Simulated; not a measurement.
# Fermi-contact shifts in LiMnPO4

Wanted: contact shifts and dipolar anisotropies of 7Li, 31P and 17O in paramagnetic LiMnPO4 at 298 K.

Main program and level: unnamed code; DFT, r2SCAN, plane-wave PAW, default files (PAW set soft_2), collinear spin, scalar-relativistic.

### 1. The starting structure

Symmetry: I-4, No. 82, tetragonal system. The conventional cell has a = 4.935 Å, b = 4.935 Å, c = 7.549 Å, α = 90.00°, β = 90.00°, γ = 90.00°. Nearest to Mn lie 4 O at 2.07 Å. P has 4 O at 1.55 Å nearest. Nearest to O lie 1 P at 1.55 Å and 1 Li at 2.06 Å and 1 Mn at 2.07 Å. O has 1 P at 1.55 Å and 1 Li at 2.06 Å and 1 Mn at 2.07 Å nearest. O has 1 P at 1.55 Å and 1 Li at 2.06 Å and 1 Mn at 2.07 Å nearest. Farther neighbours and most contacts between anions are not listed.

Structure file:

```cif
data_structure
_symmetry_space_group_name_H-M 'I-4'
_symmetry_Int_Tables_number 82
_cell_length_a 4.9351
_cell_length_b 4.9351
_cell_length_c 7.5489
_cell_angle_alpha 90.000
_cell_angle_beta 90.000
_cell_angle_gamma 90.000
_cell_volume 183.86
loop_
_atom_site_label
_atom_site_type_symbol
_atom_site_symmetry_multiplicity
_atom_site_Wyckoff_symbol
_atom_site_fract_x
_atom_site_fract_y
_atom_site_fract_z
_atom_site_occupancy
Mn1 Mn 2 b 0.00000 0.00000 0.50000 1
P1 P 2 d 0.00000 0.50000 0.75000 1
O1 O 8 g 0.18285 0.68022 0.63215 1
Li1 Li 2 a 0.00000 0.00000 0.00000 1
```

The cell is a computed entry of the Materials Project; it need not be the form that is stable at ambient conditions. The run's cell holds 14 atoms, a multiple of the primitive cell, so that one ion can be reversed against another. The atoms were relaxed beforehand at this level of theory at fixed cell, with all moments parallel.

### 2. The ferromagnetic state

With all Mn moments parallel, the spin density at each nucleus is that of the fully magnetised paramagnet.

input.yaml

```yaml
crystal:
  lattice:
    - [9.870296, 0.0, 0.0]
    - [0.0, 4.935148, 0.0]
    - [-2.467574, -2.467574, 3.7744545]
  atoms:
    - { symbol: Mn, position: [7.25e-08, 1.717e-07, 3.25e-08], spin: 5.0 }
    - { symbol: Mn, position: [0.5000000725, 1.717e-07, 3.25e-08], spin: 5.0 }
    - { symbol: P, position: [0.3749999876, 0.2499998795, 0.4999999995] }
    - { symbol: P, position: [0.8749999876, 0.2499998795, 0.4999999995] }
    - { symbol: O, position: [0.4061854917, 0.949297757, 0.2642997551] }
    - { symbol: O, position: [0.9061854917, 0.949297757, 0.2642997551] }
    - { symbol: O, position: [0.3424986885, 0.1876284093, 0.7356995027] }
    - { symbol: O, position: [0.8424986885, 0.1876284093, 0.7356995027] }
    - { symbol: O, position: [0.2259646446, 0.3150026351, 0.2643003822] }
    - { symbol: O, position: [0.7259646446, 0.3150026351, 0.2643003822] }
    - { symbol: O, position: [0.0253511916, 0.5480708961, 0.7357004117] }
    - { symbol: O, position: [0.5253511916, 0.5480708961, 0.7357004117] }
    - { symbol: Li, position: [0.2499999235, 0.5000002513, -8.37e-08] }
    - { symbol: Li, position: [0.7499999235, 0.5000002513, -8.37e-08] }
magnetization:
  spin_polarized: true
kpoints:
  mp_grid: { grid: [3, 5, 6] }
scf:
  lower_state_search: "off"
  occupations: { method: fermi_dirac, width: 0.02 }
hamiltonian:
  xc: r2scan
output:
  efg:
    contact_densities: true
    quadrupole_moments_barn: { Mn: 0.33, O: -0.02558, Li: -0.0401 }
  forces: false
  write_density: true
  write_potential: true
  elf: true
  volumetric_format: npy
```

Run with:

```
$ dft run input.yaml --threads 4 --pin off --max-ram 8192MiB --backend cpu --events-out ev --progress --plain --runs-dir out
```

Numbers of over 12 decimals in the logs are rounded to 6 here.

What it wrote:

```text
[a pick of lines, long numbers rounded; other set-up, energy and force rows are left out]
Functional definition: r2SCAN
Crystal: 14 atoms, lattice volume = 183.859 Å³
Basis set: ecut = 500 eV, 4661 PW (Γ), exchange–correlation on 288×144×160 points (64 copies of the dense FFT grid, shifted against one another)
Symmetry: 2 space group operations
Magnetic group: BNS 82.39 (UNI 699), of the structure as read, at distance tolerance 5.7e-5 Å
k-points: 46 of 90 (time reversal used)
Functional: x = r2scan, c = r2scan; τ floored in thin density (d = 2e-4 eV/Å³)
SCF iter   1: F=-14142.884158 eV  HF=-14312.890095 eV  |F-HF|=1.70e2  |Δ(HF+E_count)|=         —  Δρ=2.22e-1 (↑8.24e-2 ↓2.22e-1)  dr2=1.87e2  dr2_τ=5.97e-1  dr2_m=9.37e0  M=6.703 μB ∫|m|=6.705 μB  β_m=0.30  ethr=3.10e-3  ⟨swp⟩=7.0  Hψ=27504  notcnv=0  defer=88
preconditioner: auto → Kerker (q_TF=auto, 2.440 Å⁻¹)  [metal: Δε(μ)=0.002 eV  Ē_g=14.755 eV  σ=0.020 eV  W_gap=0.02  n_scr=36 (ndim 8)  ℏωp=23.6 eV  f_vac=0.055  D(μ)=20.59/eV (n_scr^D=290)]
SCF iter   2: F=-14292.809702 eV  HF=-14298.925074 eV  |F-HF|=6.12e0  |Δ(HF+E_count)|=    1.40e1  Δρ=4.20e-2 (↑4.01e-2 ↓4.20e-2)  dr2=1.12e1  dr2_τ=4.85e-1  dr2_m=1.03e-1  M=10.000 μB ∫|m|=10.001 μB  β_m=0.30  ethr=3.10e-3  ⟨swp⟩=4.1  Hψ=14526  notcnv=0  defer=917  κ⁻¹=1.0e0(r=1)
preconditioner: auto → Resta (q_TF=auto, 2.440 Å⁻¹)  ε∞=3.3  [insulator: Δε(μ)=3.647 eV  Ē_g=15.634 eV  σ=0.020 eV  W_gap=1.00  n_scr=36 (ndim 8)  ℏωp=23.6 eV  f_vac=0.053  D(μ)=0.00/eV (n_scr^D=0)  ε∞_Penn≈3.3]
SCF iter   3: F=-14296.671356 eV  HF=-14297.559396 eV  |F-HF|=8.88e-1  |Δ(HF+E_count)|=    1.37e0  Δρ=2.31e-2 (↑2.27e-2 ↓2.31e-2)  dr2=3.48e0  dr2_τ=5.09e-2  dr2_m=5.71e-2  M=10.000 μB ∫|m|=10.003 μB  β_m=1.20  ethr=3.10e-3  ⟨swp⟩=2.6  Hψ=11577  notcnv=0  defer=928
SCF iter   4: F=-14297.518297 eV  HF=-14297.549134 eV  |F-HF|=3.08e-2  |Δ(HF+E_count)|=   1.03e-2  Δρ=1.51e-2 (↑1.51e-2 ↓1.51e-2)  dr2=1.45e0  dr2_τ=1.88e-2  dr2_m=3.88e-3  M=10.000 μB ∫|m|=10.020 μB  β_m=1.20  ethr=3.10e-3  ⟨swp⟩=3.4  Hψ=11085  notcnv=0  defer=930  κ⁻¹=1.0e0(r=1)
SCF iter   5: F=-14297.877486 eV  HF=-14297.764906 eV  |F-HF|=1.13e-1  |Δ(HF+E_count)|=   2.16e-1  Δρ=8.30e-3 (↑8.24e-3 ↓8.30e-3)  dr2=2.84e-1  dr2_τ=5.42e-3  dr2_m=8.11e-3  M=10.000 μB ∫|m|=10.025 μB  β_m=1.20  ethr=1.54e-3  ⟨swp⟩=3.1  Hψ=10666  notcnv=0  defer=930  κ⁻¹=9.8e-2(r=2)
SCF iter   6: F=-14297.912158 eV  HF=-14297.875831 eV  |F-HF|=3.63e-2  |Δ(HF+E_count)|=   1.11e-1  Δρ=4.96e-3 (↑4.96e-3 ↓4.06e-3)  dr2=8.16e-2  dr2_τ=1.67e-3  dr2_m=2.50e-3  M=10.000 μB ∫|m|=10.022 μB  β_m=1.20  ethr=3.02e-4  ⟨swp⟩=3.0  Hψ=10181  notcnv=0  defer=932  κ⁻¹=5.0e-2(r=3)
SCF iter   7: F=-14297.917156 eV  HF=-14297.915459 eV  |F-HF|=1.70e-3  |Δ(HF+E_count)|=   3.96e-2  Δρ=1.78e-3 (↑1.74e-3 ↓1.78e-3)  dr2=2.10e-2  dr2_τ=3.63e-4  dr2_m=3.39e-5  M=10.000 μB ∫|m|=10.018 μB  β_m=1.20  ethr=8.68e-5  ⟨swp⟩=3.2  Hψ=10318  notcnv=0  defer=932  κ⁻¹=3.7e-3(r=4)
SCF iter   8: F=-14297.920341 eV  HF=-14297.919006 eV  |F-HF|=1.33e-3  |Δ(HF+E_count)|=   3.55e-3  Δρ=6.90e-4 (↑5.88e-4 ↓6.90e-4)  dr2=2.93e-3  dr2_τ=4.76e-5  dr2_m=1.35e-4  M=10.000 μB ∫|m|=10.017 μB  β_m=1.20  ethr=2.24e-5  ⟨swp⟩=3.4  Hψ=9046  notcnv=0  defer=932  κ⁻¹=1.5e-3(r=5)
SCF iter   9: F=-14297.920786 eV  HF=-14297.919680 eV  |F-HF|=1.11e-3  |Δ(HF+E_count)|=   6.74e-4  Δρ=4.24e-4 (↑3.96e-4 ↓4.24e-4)  dr2=8.01e-4  dr2_τ=2.08e-5  dr2_m=6.25e-6  M=10.000 μB ∫|m|=10.018 μB  β_m=1.20  ethr=3.11e-6  ⟨swp⟩=2.7  Hψ=10493  notcnv=0  defer=932  κ⁻¹=1.4e-4(r=6)
SCF iter  10: F=-14297.920944 eV  HF=-14297.920664 eV  |F-HF|=2.80e-4  |Δ(HF+E_count)|=   9.84e-4  Δρ=2.01e-4 (↑2.01e-4 ↓1.80e-4)  dr2=2.06e-4  dr2_τ=4.25e-6  dr2_m=2.11e-6  M=10.000 μB ∫|m|=10.017 μB  β_m=1.20  ethr=8.52e-7  ⟨swp⟩=2.4  Hψ=10739  notcnv=0  defer=932  κ⁻¹=5.3e-5(r=7)
SCF iter  11: F=-14297.920950 eV  HF=-14297.920981 eV  |F-HF|=3.14e-5  |Δ(HF+E_count)|=   3.17e-4  Δρ=9.68e-5 (↑9.68e-5 ↓6.64e-5)  dr2=4.26e-5  dr2_τ=7.46e-7  dr2_m=2.06e-6  M=10.000 μB ∫|m|=10.017 μB  β_m=1.20  ethr=2.20e-7  ⟨swp⟩=2.5  Hψ=10714  notcnv=0  defer=932  κ⁻¹=6.3e-6(r=8)
SCF iter  12: F=-14297.921085 eV  HF=-14297.921081 eV  |F-HF|=4.24e-6  |Δ(HF+E_count)|=   9.94e-5  Δρ=4.16e-5 (↑4.16e-5 ↓4.11e-5)  dr2=1.10e-5  dr2_τ=2.14e-7  dr2_m=1.86e-8  M=10.000 μB ∫|m|=10.017 μB  β_m=1.20  ethr=4.53e-8  ⟨swp⟩=2.4  Hψ=9470  notcnv=0  defer=932  κ⁻¹=2.9e-6(r=8)
SCF iter  13: F=-14297.921089 eV  HF=-14297.921085 eV  |F-HF|=4.29e-6  |Δ(HF+E_count)|=   4.09e-6  Δρ=1.98e-5 (↑1.93e-5 ↓1.98e-5)  dr2=2.35e-6  dr2_τ=5.04e-8  dr2_m=2.30e-8  M=10.000 μB ∫|m|=10.017 μB  β_m=1.20  ethr=1.17e-8  ⟨swp⟩=2.4  Hψ=9514  notcnv=0  defer=932  κ⁻¹=9.1e-6(r=8)
SCF iter  14: F=-14297.921090 eV  HF=-14297.921090 eV  |F-HF|=1.92e-7  |Δ(HF+E_count)|=   5.30e-6  Δρ=1.41e-5 (↑1.41e-5 ↓8.61e-6)  dr2=6.54e-7  dr2_τ=9.71e-9  dr2_m=3.49e-8  M=10.000 μB ∫|m|=10.017 μB  β_m=1.20  ethr=2.51e-9  ⟨swp⟩=2.5  Hψ=10024  notcnv=0  defer=932  κ⁻¹=3.1e-6(r=8)
SCF iter  15: F=-14297.921090 eV  HF=-14297.921090 eV  |F-HF|=4.39e-8  |Δ(HF+E_count)|=   1.67e-7  Δρ=1.03e-5 (↑1.03e-5 ↓6.25e-6)  dr2=3.59e-7  dr2_τ=3.82e-9  dr2_m=1.38e-8  M=10.000 μB ∫|m|=10.017 μB  β_m=1.20  ethr=6.95e-10  ⟨swp⟩=2.2  Hψ=8459  notcnv=0  defer=932  κ⁻¹=1.8e-6(r=8)
SCF iter  16: F=-14297.921090 eV  HF=-14297.921090 eV  |F-HF|=1.64e-8  |Δ(HF+E_count)|=   9.25e-8  Δρ=2.39e-6 (↑2.39e-6 ↓1.70e-6)  dr2=2.41e-8  dr2_τ=6.76e-10  dr2_m=1.97e-9  M=10.000 μB ∫|m|=10.017 μB  β_m=1.20  ethr=1.06e-10  ⟨swp⟩=13.4  Hψ=32365  notcnv=0  κ⁻¹=4.7e-6(r=8)
SCF iter  17: F=-14297.921090 eV  HF=-14297.921090 eV  |F-HF|=1.08e-8  |Δ(HF+E_count)|=   1.50e-8  Δρ=1.16e-6 (↑1.16e-6 ↓9.82e-7)  dr2=3.17e-9  dr2_τ=1.13e-10  dr2_m=1.38e-10  M=10.000 μB ∫|m|=10.017 μB  ethr=2.56e-11  ⟨swp⟩=4.1  Hψ=16172  notcnv=0
SCF 1 converged in 17 iterations: F = -14297.921090 eV  dr2 = 3.17e-9
SCF converged after 17 iterations
Magnetization: 10.0000 μB (52.0000 up, 42.0000 down)
Absolute magnetization: 10.0176 μB (∫|ρ↑−ρ↓|, with the PAW one-centre terms)
Per-site moments (μB) at R_I (Å): [(4.107069, 0.855387), (4.107069, 0.855387), (0.00704373, 0.638623), (0.00704373, 0.638623), (0.035497, 0.638623), (0.035497, 0.638623), (0.035497, 0.638623), (0.035497, 0.638623), (0.035497, 0.638623), (0.035497, 0.638623), (0.035497, 0.638623), (0.035497, 0.638623), (0.00127306, 0.848988), (0.00127306, 0.848988)]
Free energy (F): -14297.921090 eV
Fermi energy:    6.056992 eV
--- PAW observables at the nuclei: V_zz in 10²¹ V/m², potentials from the cell's mean, atoms counted from 1 ---
  atom   1  Mn V_zz =    +3.707295   η = 0.0001   by run symmetry: allowed   C_q = +29.5819 MHz
            electrostatic potential = -3024.694362 V   contact ρ = 87687.215321 e/Å³   contact ρ_s (e/Å³): all electrons -3.598919, valence +6.649961
  atom   2  Mn V_zz =    +3.707295   η = 0.0001   by run symmetry: allowed   C_q = +29.5819 MHz
            electrostatic potential = -3024.694362 V   contact ρ = 87687.215321 e/Å³   contact ρ_s (e/Å³): all electrons -3.598919, valence +6.649961
  atom   3  P  V_zz =    -0.527058   η = 0.0000   by run symmetry: allowed
            electrostatic potential = -1487.317577 V   contact ρ = 15982.623537 e/Å³   contact ρ_s (e/Å³): all electrons +0.408218, valence +0.388553
  atom   4  P  V_zz =    -0.527058   η = 0.0000   by run symmetry: allowed
            electrostatic potential = -1487.317577 V   contact ρ = 15982.623537 e/Å³   contact ρ_s (e/Å³): all electrons +0.408218, valence +0.388553
  atom   5  O  V_zz =    +8.312314   η = 0.4706   by run symmetry: allowed   C_q = -5.1413 MHz
            electrostatic potential = -619.376159 V   contact ρ = 2151.015938 e/Å³   contact ρ_s (e/Å³): all electrons +0.439027, valence +0.505150
  atom   6  O  V_zz =    +8.312314   η = 0.4706   by run symmetry: allowed   C_q = -5.1413 MHz
            electrostatic potential = -619.376159 V   contact ρ = 2151.015938 e/Å³   contact ρ_s (e/Å³): all electrons +0.439027, valence +0.505150
  atom   7  O  V_zz =    +8.312305   η = 0.4706   by run symmetry: allowed   C_q = -5.1413 MHz
            electrostatic potential = -619.376158 V   contact ρ = 2151.015943 e/Å³   contact ρ_s (e/Å³): all electrons +0.439026, valence +0.505149
  atom   8  O  V_zz =    +8.312305   η = 0.4706   by run symmetry: allowed   C_q = -5.1413 MHz
            electrostatic potential = -619.376158 V   contact ρ = 2151.015943 e/Å³   contact ρ_s (e/Å³): all electrons +0.439026, valence +0.505149
  atom   9  O  V_zz =    +8.312303   η = 0.4706   by run symmetry: allowed   C_q = -5.1413 MHz
            electrostatic potential = -619.376161 V   contact ρ = 2151.015942 e/Å³   contact ρ_s (e/Å³): all electrons +0.439020, valence +0.505143
  atom  10  O  V_zz =    +8.312303   η = 0.4706   by run symmetry: allowed   C_q = -5.1413 MHz
            electrostatic potential = -619.376161 V   contact ρ = 2151.015942 e/Å³   contact ρ_s (e/Å³): all electrons +0.439020, valence +0.505143
  atom  11  O  V_zz =    +8.312337   η = 0.4706   by run symmetry: allowed   C_q = -5.1414 MHz
            electrostatic potential = -619.376165 V   contact ρ = 2151.015940 e/Å³   contact ρ_s (e/Å³): all electrons +0.439010, valence +0.505133
  atom  12  O  V_zz =    +8.312337   η = 0.4706   by run symmetry: allowed   C_q = -5.1414 MHz
            electrostatic potential = -619.376165 V   contact ρ = 2151.015940 e/Å³   contact ρ_s (e/Å³): all electrons +0.439010, valence +0.505133
  atom  13  Li V_zz =    +0.085255   η = 0.0001   by run symmetry: allowed   C_q = -0.0827 MHz
            electrostatic potential = -168.067161 V   contact ρ = 94.000608 e/Å³   contact ρ_s (e/Å³): all electrons +0.008752, valence +0.008059
  atom  14  Li V_zz =    +0.085255   η = 0.0001   by run symmetry: allowed   C_q = -0.0827 MHz
            electrostatic potential = -168.067161 V   contact ρ = 94.000608 e/Å³   contact ρ_s (e/Å³): all electrons +0.008752, valence +0.008059
--- Band table (eV; the first three rows and the last of 92) ---
  k-point 0 ↑: bands = ["-79.3948", "-79.3948", "-46.9376", "-46.9375", "-46.8752", "-46.8751", "-46.8751", "-46.8751", "-40.9743", "-40.9742", "-18.2080", "-18.1127", "-15.7139", "-15.6181", "-15.6053", "-15.6053", "-15.5967", "-15.5563", "-4.6746", "-4.5086", "-2.4677", "-2.3666", "-2.3666", "-2.3104", "-2.1511", "-1.7621", "-0.5902", "-0.5033", "-0.2442", "0.1091", "0.1793", "0.4370", "0.4370", "0.5235", "0.8946", [...]
  k-point 1 ↑: bands = ["-79.3948", "-79.3948", "-46.9376", "-46.9376", "-46.8752", "-46.8751", "-46.8751", "-46.8751", "-40.9742", "-40.9742", "-18.1761", "-18.1129", "-15.6955", "-15.6416", "-15.6114", "-15.6114", "-15.6013", "-15.5914", "-4.6416", "-4.5066", "-2.4698", "-2.2817", "-2.2817", "-2.2565", "-2.0229", "-1.8604", "-0.6742", "-0.5040", "-0.1723", "0.0963", "0.1592", "0.4023", "0.4023", "0.4765", "0.5909", [...]
  k-point 2 ↑: bands = ["-79.3948", "-79.3948", "-46.9376", "-46.9376", "-46.8752", "-46.8751", "-46.8751", "-46.8751", "-40.9742", "-40.9742", "-18.1129", "-18.1089", "-15.6955", "-15.6946", "-15.6416", "-15.6235", "-15.6235", "-15.5914", "-4.5624", "-4.5066", "-2.4698", "-2.2565", "-2.0998", "-2.0998", "-1.8604", "-1.7690", "-0.7795", "-0.5040", "-0.1723", "-0.1445", "0.1404", "0.1592", "0.3291", "0.3291", "0.4765" [...]
  k-point 45 ↓: bands = ["-72.9674", "-72.9674", "-40.9723", "-40.9723", "-40.5705", "-40.5704", "-40.4693", "-40.4692", "-40.4692", "-40.4692", "-18.0615", "-18.0013", "-15.6124", "-15.5652", "-15.5581", "-15.5293", "-15.5205", "-15.4950", "-4.4254", "-4.3121", "-2.2374", "-2.1988", "-2.1501", "-1.8928", "-1.7196", "-1.6810", "-0.2878", "-0.2241", "0.1329", "0.4033", "0.5182", "0.5796", "0.6086", "0.8213", "0.9854", [...]
```

The job ended after 1.8 min (4 threads of Arm Neoverse V2, shared host; peak memory 1.6 GiB).

The cell holds 10.00 μB on 2 Mn, so S = 2.50. The contact field is B = (2μ₀/3) μB ρ_s, 7.769 T for 1 e/Å³, and A_iso = γB/(2πS) sums over all ions. The valence part leaves out the polarisation of the shells that the files keep in the core (H has none; for Li and Na most or all inner electrons count as valence):

```
site  atom  atoms in cell                     links to Mn  field (T)  valence part (T)  A_iso (MHz)
  Li    13              2  4 Mn through links of 115° (4)     0.0680            0.0626        0.450
   P     3              2  4 Mn through links of 117° (4)       3.17              3.02         21.9
   O     5              8        bonded to 1 Mn at 2.07 Å       3.41              3.92        -7.88
```

Spin density in the ac plane at fractional y = 0.500, with atoms of O and Li within 0.2 Å of it.

Values in units of 1e-2 e/Å³, 8 rows by 16 columns, each cell a mean:
```
0.2 0.3 0.1 0.0 0.0 0.1 0.1 0.0 0.2 0.3 0.1 0.0 0.0 0.1 0.1 0.0
2.9 1.6 0.2 0.0 0.1 0.2 0.1 0.5 2.9 1.6 0.2 0.0 0.1 0.2 0.1 0.5
3.8 1.0 0.1 0.0 0.1 0.2 0.1 1.8 3.8 1.0 0.1 0.0 0.1 0.2 0.1 1.8
0.7 0.1 0.0 0.0 0.2 0.3 0.2 0.7 0.7 0.1 0.0 0.0 0.2 0.3 0.2 0.7
0.1 0.1 0.0 0.2 0.6 0.3 0.1 0.1 0.1 0.1 0.0 0.2 0.6 0.3 0.1 0.1
0.2 0.1 0.0 0.3 0.4 0.2 0.1 0.1 0.2 0.1 0.0 0.3 0.4 0.2 0.1 0.1
0.1 0.0 0.0 0.1 0.1 0.0 0.0 0.0 0.1 0.0 0.0 0.1 0.1 0.0 0.0 0.0
0.0 0.0 0.0 0.0 0.0 0.0 0.0 0.0 0.0 0.0 0.0 0.0 0.0 0.0 0.0 0.0
```
Columns run along a (9.9 Å), rows up along c (5.1 Å). Atoms in or near the plane, at fractional coordinates: O at (0.03, 0.74), O at (0.53, 0.74), Li at (0.25, 0.00), Li at (0.75, 0.00).

[end of part 1 of 2]

[Logs are printed without paths, hosts, clocks, repeated set-up lines and the standing remarks that a program may print on its own settings, such as how far it seeks lower states.]

[Hosts, paths, dates, database ids (printed as entryN), source tags and the programs' standing remarks are cut or masked in the printed files.]
